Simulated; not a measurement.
# TlCl: doping and the phonons, part 2 of 3

Wanted: phonon shifts of TlCl against carrier density. The cell was relaxed beforehand at this level; its volume lies 12.0 % under that of the starting entry.

DFT LDA, scalar-relativistic, plane waves, PAW.

So far: Starting point; Tighter thresholds; Ground state, charge -0.4 e/cell. The relaxed cell has a, b, c = 4.094, 11.586, 4.569 Å (conventional setting).

### 4. Phonons, charge -0.4 e/cell

Phonons follow from the second derivative of the energy, found here by linear response.

Input file input.yaml:

```yaml
crystal:
  lattice:
    - [2.0471888597, -5.7932056282, 0.0]
    - [2.0471888597, 5.7932056282, 0.0]
    - [0.0, 0.0, 4.568621429]
  atoms:
    - { symbol: Tl, position: [0.3912232107, 0.6087767893, 0.75] }
    - { symbol: Tl, position: [0.6087767893, 0.3912232107, 0.25] }
    - { symbol: Cl, position: [0.8588454324, 0.1411545676, 0.25] }
    - { symbol: Cl, position: [0.1411545676, 0.8588454324, 0.75] }
total_charge: -0.4
kpoints:
  mp_grid: { grid: [10, 10, 8] }
hamiltonian:
  xc: lda
scf:
  occupations: { method: fermi_dirac, width: 0.1 }
  n_extra_bands: 10
output:
  eigenvalues: true
phonons:
  method: dfpt
```

Command:

```sh
dft run input.yaml --threads 4 --pin off --max-ram 8192MiB --backend cpu --events-out ev --progress --plain --runs-dir out
```

Numbers of over 12 decimals in the logs are rounded to 6 here.

The log of the run:

```text
[...]
zone centre: on kpoints.mp_grid the ground state, and the responses unless they are solved on pairs of k-points, stand on 155 of the mesh's 800 k-points, reduced under 4 symmetry operations, with k and −k counted as one. Each operation leaves every solved displacement unchanged or reverses it
[...]
Crystal: 4 atoms, lattice volume = 108.366 Å³
Basis set: ecut = 420 eV, 2091 PW (Γ), exchange–correlation on 90×90×64 points (8 copies of the dense FFT grid, shifted against one another)
Bands: 31, of which v1, the nominal top of the filled ones, is band 20 counted from 1 (19 counted from 0)
Symmetry: 8 space group operations
k-points: 155 of 800 (irreducible under 4 space group operations, time reversal used)
[...]
SCF iter   1: F=—  HF=-24381.922610 eV  |F-HF|=—  |Δ(HF+E_count)|=         —  Δρ=2.06e-2  dr2=5.58e-1  ethr=1.77e-3  ⟨swp⟩=7.9  Hψ=24350  notcnv=0  defer=105
[...]
SCF iter  12: F=-24381.691331 eV  HF=-24381.691331 eV  |F-HF|=0.00e0  |Δ(HF+E_count)|=    0.00e0  Δρ=2.46e-8  dr2=1.05e-12  ethr=1.00e-12  ⟨swp⟩=10.4  Hψ=21463  notcnv=0
SCF 1 converged in 12 iterations: F = -24381.691331 eV  dr2 = 1.05e-12
[...]
DFPT response loops at Γ: preconditioner auto → Kerker (q_TF=auto, 2.315 Å⁻¹) (partly filled bands, converged f_vac=0.004); β = 1.00, the filter's whole step (`scf.mixing.beta` (0.50) is not read by the response loops under this deck's `scf.mixing.preconditioner`; to damp them name `kerker` or `kerker_dos`, under which they read `scf.mixing.beta`, and type it under 1.00, their step now; both keys bind the ground state too); Broyden in place of MSR1
SCF converged after 12 iterations
Free energy (F): -24381.691331 eV
[...]
Internal energy: -24381.654975 eV  (E = F + TS)
E sigma→0 (E₀):  -24381.673153 eV
Entropy (-TS):   -0.036357 eV (-9.089 meV/atom)
Fermi energy:    8.271773 eV
[...]
--- Band table (eV; the first three rows and the last of 155) ---
  k-point 0: bands = [... 16 lower, 3.2543, 3.3510, 3.4134, 4.1667, 10.2428, 11.0255, 11.5555, 11.7255, ... 7 higher]
  k-point 1: bands = [... 16 lower, 3.3105, 3.4649, 3.6168, 4.2495, 10.2441, 10.3223, 11.3591, 12.2548, ... 7 higher]
  k-point 2: bands = [... 16 lower, 3.4558, 3.5890, 4.1819, 4.6383, 9.2995, 10.4839, 10.9543, 10.9777, ... 7 higher]
  k-point 154: bands = [... 16 lower, 3.7671, 3.7671, 5.2696, 5.2696, 7.8707, 7.8707, 11.1615, 11.1615, ... 7 higher]
--- Phonons (Γ-DFPT): 6 representative perturbations + reference, on 155 of 800 k-points (Σ response iterations 18) ---
  k mesh reduced under 4 symmetry operations, with k and −k counted as one. Each operation leaves every solved displacement unchanged or reverses it
  ASR residual: 1.164e-4 → 0.000e0 eV/Å²; symmetrization residual: 3.826e-6 eV/Å²
  ASR residual per site (eV/Å²): 2.62e-5 2.62e-5 1.16e-4 1.16e-4
  Γ frequencies (cm⁻¹): 0.00 0.00 0.00 20.00 35.08 50.68 96.90 99.55 101.44 108.86 111.47 121.04
  non-analytic LO–TO correction: not included (Born effective charges unavailable; polar crystals: no LO–TO splitting at Γ)
```

Run time: 69 s. Hardware: 4 threads of Arm Neoverse V2, shared host; peak memory 1.5 GiB; 4.4 min of CPU time.

This step gave:

| Item | Value |
| --- | --- |
| point group | mmm |

### 5. Self-consistent run, charge -0.16 e/cell

input.yaml, as its differences from that of step 4:

```diff
@@ -10,3 +10,3 @@
     - { symbol: Cl, position: [0.1411545676, 0.8588454324, 0.75] }
-total_charge: -0.4
+total_charge: -0.16
 kpoints:
@@ -19,4 +19,5 @@
 output:
+  forces: true
+  stress: true
   eigenvalues: true
-phonons:
-  method: dfpt
+  populations: true
```

The log of the run:

```text
[...]
Crystal: 4 atoms, lattice volume = 108.366 Å³
Basis set: ecut = 420 eV, 2091 PW (Γ)
Bands: 31, of which v1, the nominal top of the filled ones, is band 20 counted from 1 (19 counted from 0)
Symmetry: 8 space group operations
[...]
k-points: 155 of 800
[...]
k-point 2: bands = [... 16 lower, 3.4955, 3.6276, 4.2128, 4.6638, 9.3371, 10.5183, 10.9888, 11.0282, ... 7 higher]
  k-point 154: bands = [... 16 lower, 3.8031, 3.8031, 5.2956, 5.2956, 7.9113, 7.9113, 11.1933, 11.1933, ... 7 higher]
--- Löwdin populations: 4 sites ---
  site symbol       q [e]
     0     Tl     12.8239
     1     Tl     12.8239
     2     Cl      7.2184
     3     Cl      7.2184
  spilling = 0.001875 (of n_electrons = 40.160000)
[key lines of the parts left out:]
SCF converged after 8 iterations
Free energy (F): -24383.649203 eV
Fermi energy:    8.007774 eV
P = ⅓ Tr σ = 0.0597 GPa (0.597 kbar)
```

Elapsed: 6.8 s, on 4 threads; peak memory 0.65 GiB.

### 6. Phonons, charge -0.16 e/cell

input.yaml, as its differences from that of step 5:

```diff
@@ -19,5 +19,4 @@
 output:
-  forces: true
-  stress: true
   eigenvalues: true
-  populations: true
+phonons:
+  method: dfpt
```

The log of the run:

```text
[...]
Crystal: 4 atoms, lattice volume = 108.366 Å³
Basis set: ecut = 420 eV, 2091 PW (Γ), exchange–correlation on 90×90×64 points (8 copies of the dense FFT grid, shifted against one another)
Bands: 31, of which v1, the nominal top of the filled ones, is band 20 counted from 1 (19 counted from 0)
Symmetry: 8 space group operations
k-points: 155 of 800 (irreducible under 4 space group operations, time reversal used)
[...]
k-point 1: bands = [... 16 lower, 3.3506, 3.5036, 3.6511, 4.2790, 10.2793, 10.3606, 11.3924, 12.3001, ... 7 higher]
  k-point 2: bands = [... 16 lower, 3.4955, 3.6276, 4.2128, 4.6638, 9.3370, 10.5182, 10.9888, 11.0282, ... 7 higher]
  k-point 154: bands = [... 16 lower, 3.8031, 3.8031, 5.2956, 5.2956, 7.9113, 7.9113, 11.1933, 11.1933, ... 7 higher]
[...]
ASR residual: 6.621e-5 → 0.000e0 eV/Å²; symmetrization residual: 4.705e-6 eV/Å²
  ASR residual per site (eV/Å²): 2.19e-5 2.19e-5 6.62e-5 6.62e-5
[...]
[key lines of the parts left out:]
SCF converged after 11 iterations
Free energy (F): -24383.649204 eV
Fermi energy:    8.007769 eV
```

Wall time 68 s (4 threads); peak memory 1.5 GiB; 4.4 min of CPU time.

### 7. Self-consistent run, charge -0.04 e/cell

input.yaml, as its differences from that of step 6:

```diff
@@ -10,3 +10,3 @@
     - { symbol: Cl, position: [0.1411545676, 0.8588454324, 0.75] }
-total_charge: -0.16
+total_charge: -0.04
 kpoints:
@@ -19,4 +19,5 @@
 output:
+  forces: true
+  stress: true
   eigenvalues: true
-phonons:
-  method: dfpt
+  populations: true
```

The log of the run:

```text
[...]
Crystal: 4 atoms, lattice volume = 108.366 Å³
Basis set: ecut = 420 eV, 2091 PW (Γ)
Bands: 31, of which v1, the nominal top of the filled ones, is band 20 counted from 1 (19 counted from 0)
Symmetry: 8 space group operations
[...]
k-points: 155 of 800
[...]
k-point 2: bands = [... 16 lower, 3.5162, 3.6477, 4.2288, 4.6774, 9.3576, 10.5371, 11.0066, 11.0552, ... 7 higher]
  k-point 154: bands = [... 16 lower, 3.8219, 3.8219, 5.3098, 5.3098, 7.9331, 7.9331, 11.2096, 11.2096, ... 7 higher]
--- Löwdin populations: 4 sites ---
  site symbol       q [e]
     0     Tl     12.7759
     1     Tl     12.7759
     2     Cl      7.2083
     3     Cl      7.2083
  spilling = 0.001785 (of n_electrons = 40.040000)
[key lines of the parts left out:]
SCF converged after 8 iterations
Free energy (F): -24384.595489 eV
Fermi energy:    7.714721 eV
P = ⅓ Tr σ = 0.0000 GPa (0.000 kbar)
```

Wall time 7.1 s (4 threads); peak memory 0.65 GiB.

### 8. Phonons, charge -0.04 e/cell

input.yaml, as its differences from that of step 7:

```diff
@@ -19,5 +19,4 @@
 output:
-  forces: true
-  stress: true
   eigenvalues: true
-  populations: true
+phonons:
+  method: dfpt
```

The log of the run:

```text
[...]
Crystal: 4 atoms, lattice volume = 108.366 Å³
Basis set: ecut = 420 eV, 2091 PW (Γ), exchange–correlation on 90×90×64 points (8 copies of the dense FFT grid, shifted against one another)
Bands: 31, of which v1, the nominal top of the filled ones, is band 20 counted from 1 (19 counted from 0)
Symmetry: 8 space group operations
k-points: 155 of 800 (irreducible under 4 space group operations, time reversal used)
[...]
k-point 1: bands = [... 16 lower, 3.3716, 3.5239, 3.6686, 4.2946, 10.2987, 10.3814, 11.4097, 12.3243, ... 7 higher]
  k-point 2: bands = [... 16 lower, 3.5162, 3.6477, 4.2288, 4.6775, 9.3576, 10.5371, 11.0067, 11.0552, ... 7 higher]
  k-point 154: bands = [... 16 lower, 3.8219, 3.8219, 5.3098, 5.3098, 7.9331, 7.9331, 11.2096, 11.2096, ... 7 higher]
[...]
ASR residual: 8.619e-5 → 0.000e0 eV/Å²; symmetrization residual: 9.012e-6 eV/Å²
  ASR residual per site (eV/Å²): 2.87e-5 2.87e-5 8.62e-5 8.62e-5
[...]
[key lines of the parts left out:]
SCF converged after 11 iterations
Free energy (F): -24384.595490 eV
Fermi energy:    7.714736 eV
```

Elapsed: 67 s, on 4 threads; peak memory 1.5 GiB.

### 9. Ground state, charge 0 e/cell

input.yaml, as its differences from that of step 8:

```diff
@@ -10,3 +10,2 @@
     - { symbol: Cl, position: [0.1411545676, 0.8588454324, 0.75] }
-total_charge: -0.04
 kpoints:
@@ -19,4 +18,5 @@
 output:
+  forces: true
+  stress: true
   eigenvalues: true
-phonons:
-  method: dfpt
+  populations: true
```

The log of the run:

```text
[...]
Crystal: 4 atoms, lattice volume = 108.366 Å³
Basis set: ecut = 420 eV, 2091 PW (Γ)
Bands: 30, of which v1, the nominal top of the filled ones, is band 20 counted from 1 (19 counted from 0)
Symmetry: 8 space group operations
[...]
k-points: 155 of 800
[...]
k-point 2: bands = [... 16 lower, 3.5238, 3.6551, 4.2350, 4.6826, 9.3646, 10.5437, 11.0128, 11.0644, ... 6 higher]
  k-point 154: bands = [... 16 lower, 3.8291, 3.8291, 5.3150, 5.3150, 7.9407, 7.9407, 11.2153, 11.2153, ... 6 higher]
--- Löwdin populations: 4 sites ---
  site symbol       q [e]
     0     Tl     12.7598
     1     Tl     12.7598
     2     Cl      7.2051
     3     Cl      7.2051
  spilling = 0.001756 (of n_electrons = 40.000000)
[key lines of the parts left out:]
SCF converged after 6 iterations
Free energy (F): -24384.898317 eV
Fermi energy:    6.590276 eV
P = ⅓ Tr σ = -0.0014 GPa (-0.014 kbar)
```

Run time: 5.8 s. Hardware: 4 threads; peak memory 0.64 GiB.

At this level the gap is 1.92 eV on the k-mesh of the self-consistent run, which can miss the band edges.

### 10. Phonons, charge 0 e/cell

input.yaml, as its differences from that of step 9:

```diff
@@ -18,5 +18,4 @@
 output:
-  forces: true
-  stress: true
   eigenvalues: true
-  populations: true
+phonons:
+  method: dfpt
```

The log of the run:

```text
[...]
Crystal: 4 atoms, lattice volume = 108.366 Å³
Basis set: ecut = 420 eV, 2091 PW (Γ), exchange–correlation on 90×90×64 points (8 copies of the dense FFT grid, shifted against one another)
Bands: 30, of which v1, the nominal top of the filled ones, is band 20 counted from 1 (19 counted from 0)
Symmetry: 8 space group operations
k-points: 155 of 800 (irreducible under 4 space group operations, time reversal used)
[...]
k-point 1: bands = [... 16 lower, 3.3792, 3.5313, 3.6754, 4.3005, 10.3053, 10.3887, 11.4156, 12.3325, ... 6 higher]
  k-point 2: bands = [... 16 lower, 3.5238, 3.6551, 4.2350, 4.6826, 9.3645, 10.5437, 11.0128, 11.0643, ... 6 higher]
  k-point 154: bands = [... 16 lower, 3.8291, 3.8291, 5.3151, 5.3151, 7.9406, 7.9406, 11.2152, 11.2152, ... 6 higher]
[...]
ASR residual: 4.819e-5 → 0.000e0 eV/Å²; symmetrization residual: 1.176e-5 eV/Å²
  ASR residual per site (eV/Å²): 3.74e-5 3.74e-5 4.82e-5 4.82e-5
[...]
[key lines of the parts left out:]
SCF converged after 10 iterations
Free energy (F): -24384.898318 eV
Fermi energy:    6.590254 eV
```

It took 65 s on 4 threads; peak memory 1.5 GiB; 4.2 min of CPU time.

### 11. Self-consistent run, charge 0.04 e/cell

input.yaml, as its differences from that of step 10:

```diff
@@ -10,2 +10,3 @@
     - { symbol: Cl, position: [0.1411545676, 0.8588454324, 0.75] }
+total_charge: 0.04
 kpoints:
@@ -18,4 +19,5 @@
 output:
+  forces: true
+  stress: true
   eigenvalues: true
-phonons:
-  method: dfpt
+  populations: true
```

The log of the run:

```text
[...]
Crystal: 4 atoms, lattice volume = 108.366 Å³
Basis set: ecut = 420 eV, 2091 PW (Γ)
Bands: 30, of which v1, the nominal top of the filled ones, is band 20 counted from 1 (19 counted from 0)
Symmetry: 8 space group operations
[...]
k-points: 155 of 800
[...]
k-point 2: bands = [... 16 lower, 3.5184, 3.6493, 4.2258, 4.6770, 9.3662, 10.5439, 11.0163, 11.0692, ... 6 higher]
  k-point 154: bands = [... 16 lower, 3.8207, 3.8207, 5.3095, 5.3095, 7.9428, 7.9428, 11.2183, 11.2183, ... 6 higher]
--- Löwdin populations: 4 sites ---
  site symbol       q [e]
     0     Tl     12.7484
     1     Tl     12.7484
     2     Cl      7.1969
     3     Cl      7.1969
  spilling = 0.001738 (of n_electrons = 39.960000)
[key lines of the parts left out:]
SCF converged after 8 iterations
Free energy (F): -24385.123683 eV
Fermi energy:    5.511978 eV
P = ⅓ Tr σ = -0.1291 GPa (-1.291 kbar)
```

It took 6.3 s on 4 threads; peak memory 0.64 GiB.

### 12. Phonons, charge 0.04 e/cell

input.yaml, as its differences from that of step 11:

```diff
@@ -19,5 +19,4 @@
 output:
-  forces: true
-  stress: true
   eigenvalues: true
-  populations: true
+phonons:
+  method: dfpt
```

The log of the run:

```text
[...]
Crystal: 4 atoms, lattice volume = 108.366 Å³
Basis set: ecut = 420 eV, 2091 PW (Γ), exchange–correlation on 90×90×64 points (8 copies of the dense FFT grid, shifted against one another)
Bands: 30, of which v1, the nominal top of the filled ones, is band 20 counted from 1 (19 counted from 0)
Symmetry: 8 space group operations
k-points: 155 of 800 (irreducible under 4 space group operations, time reversal used)
[...]
k-point 1: bands = [... 16 lower, 3.3741, 3.5258, 3.6659, 4.2955, 10.3061, 10.3893, 11.4187, 12.3365, ... 6 higher]
  k-point 2: bands = [... 16 lower, 3.5184, 3.6493, 4.2258, 4.6770, 9.3662, 10.5439, 11.0163, 11.0692, ... 6 higher]
  k-point 154: bands = [... 16 lower, 3.8207, 3.8207, 5.3095, 5.3095, 7.9428, 7.9428, 11.2183, 11.2183, ... 6 higher]
[...]
ASR residual: 4.117e-5 → 0.000e0 eV/Å²; symmetrization residual: 1.307e-5 eV/Å²
  ASR residual per site (eV/Å²): 4.12e-5 4.12e-5 3.44e-5 3.44e-5
[...]
[key lines of the parts left out:]
SCF converged after 11 iterations
Free energy (F): -24385.123684 eV
Fermi energy:    5.511979 eV
```

The job ended after 66 s (4 threads; peak memory 1.5 GiB; 4.2 min of CPU time).

### 13. Ground state, charge 0.16 e/cell

input.yaml, as its differences from that of step 12:

```diff
@@ -10,3 +10,3 @@
     - { symbol: Cl, position: [0.1411545676, 0.8588454324, 0.75] }
-total_charge: 0.04
+total_charge: 0.16
 kpoints:
@@ -19,4 +19,5 @@
 output:
+  forces: true
+  stress: true
   eigenvalues: true
-phonons:
-  method: dfpt
+  populations: true
```

The log of the run:

```text
[...]
Crystal: 4 atoms, lattice volume = 108.366 Å³
Basis set: ecut = 420 eV, 2091 PW (Γ)
Bands: 30, of which v1, the nominal top of the filled ones, is band 20 counted from 1 (19 counted from 0)
Symmetry: 8 space group operations
[...]
k-points: 155 of 800
[...]
k-point 2: bands = [... 16 lower, 3.5008, 3.6306, 4.1999, 4.6611, 9.3714, 10.5448, 11.0271, 11.0838, ... 6 higher]
  k-point 154: bands = [... 16 lower, 3.7964, 3.7964, 5.2937, 5.2937, 7.9497, 7.9497, 11.2280, 11.2280, ... 6 higher]
--- Löwdin populations: 4 sites ---
  site symbol       q [e]
     0     Tl     12.7142
     1     Tl     12.7142
     2     Cl      7.1722
     3     Cl      7.1722
  spilling = 0.001686 (of n_electrons = 39.840000)
[key lines of the parts left out:]
SCF converged after 7 iterations
Free energy (F): -24385.769300 eV
Fermi energy:    5.285442 eV
P = ⅓ Tr σ = -0.4700 GPa (-4.700 kbar)
```

It took 6.4 s on 4 threads; peak memory 0.65 GiB; 25 s of CPU time.

### 14. Phonons, charge 0.16 e/cell

input.yaml, as its differences from that of step 13:

```diff
@@ -19,5 +19,4 @@
 output:
-  forces: true
-  stress: true
   eigenvalues: true
-  populations: true
+phonons:
+  method: dfpt
```

The log of the run:

```text
[...]
Crystal: 4 atoms, lattice volume = 108.366 Å³
Basis set: ecut = 420 eV, 2091 PW (Γ), exchange–correlation on 90×90×64 points (8 copies of the dense FFT grid, shifted against one another)
Bands: 30, of which v1, the nominal top of the filled ones, is band 20 counted from 1 (19 counted from 0)
Symmetry: 8 space group operations
k-points: 155 of 800 (irreducible under 4 space group operations, time reversal used)
[...]
k-point 1: bands = [... 16 lower, 3.3575, 3.5081, 3.6392, 4.2806, 10.3091, 10.3915, 11.4282, 12.3488, ... 6 higher]
  k-point 2: bands = [... 16 lower, 3.5009, 3.6307, 4.2000, 4.6611, 9.3714, 10.5449, 11.0271, 11.0839, ... 6 higher]
  k-point 154: bands = [... 16 lower, 3.7964, 3.7964, 5.2938, 5.2938, 7.9498, 7.9498, 11.2280, 11.2280, ... 6 higher]
[...]
ASR residual: 4.951e-5 → 0.000e0 eV/Å²; symmetrization residual: 1.321e-5 eV/Å²
  ASR residual per site (eV/Å²): 3.04e-5 3.04e-5 4.95e-5 4.95e-5
[...]
[key lines of the parts left out:]
SCF converged after 9 iterations
Free energy (F): -24385.769301 eV
Fermi energy:    5.285500 eV
```

Run time: 65 s. Hardware: 4 threads; peak memory 1.5 GiB; 4.1 min of CPU time.

(Part 2 of 3 ends here.)

[Launcher and loader lines and one remark on files are left out of these logs.]

[Logs are printed without paths, hosts, clocks, repeated set-up lines and the standing remarks that a program may print on its own settings, such as how far it seeks lower states.]

[Hosts, paths, dates, database ids (printed as entryN), source tags and the programs' standing remarks are cut or masked in the printed files.]
